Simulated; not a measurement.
Records of electronic-structure calculations.

```json
{"subject": "SiO2 (P3_221): relaxation for a chemical potential", "lattice_ang": [[4.9483, -0.0, -0.0], [-2.4741, 4.2853, 0.0], [-0.0, 0.0, 5.4412]], "atoms": [["Si", 0.0, 0.4703, 0.3333], ["Si", 0.5297, 0.5297, 0.0], ["Si", 0.4703, 1.0, 0.6667], ["O", 0.1454, 0.7329, 0.548], ["O", 0.5875, 0.8546, 0.8813], ["O", 0.2671, 0.4125, 0.2146], ["O", 0.4125, 0.2671, 0.7854], ["O", 0.8546, 0.5875, 0.1187], ["O", 0.7329, 0.1454, 0.452]], "method": "plane-wave PAW DFT, PBEsol; relaxation of a reference phase for chemical potentials; PAW set soft_1", "program": "unnamed code", "settings": "cutoff 420 eV, 6×6×5 k-mesh, smearing width 0.01 eV, PAW set soft 1", "cost": "1 run, 14 s in all on 4 threads of Arm Neoverse V2, shared host (the runs of this entry)", "results": {"formation_energy_from_si_diamond_and_o_o2_molecule": "-2.850 eV/atom", "volume_per_atom_start_and_end": "12.63 and 12.82 Å³", "cell_vectors_at_the_end_lengths": "4.948, 4.948, 5.441 Å"}}
```

[Logs are printed without paths, hosts, clocks, repeated set-up lines and the standing remarks that a program may print on its own settings, such as how far it seeks lower states.]

[Hosts, paths, dates, database ids (printed as entryN), source tags and the programs' standing remarks are cut or masked in the printed files.]
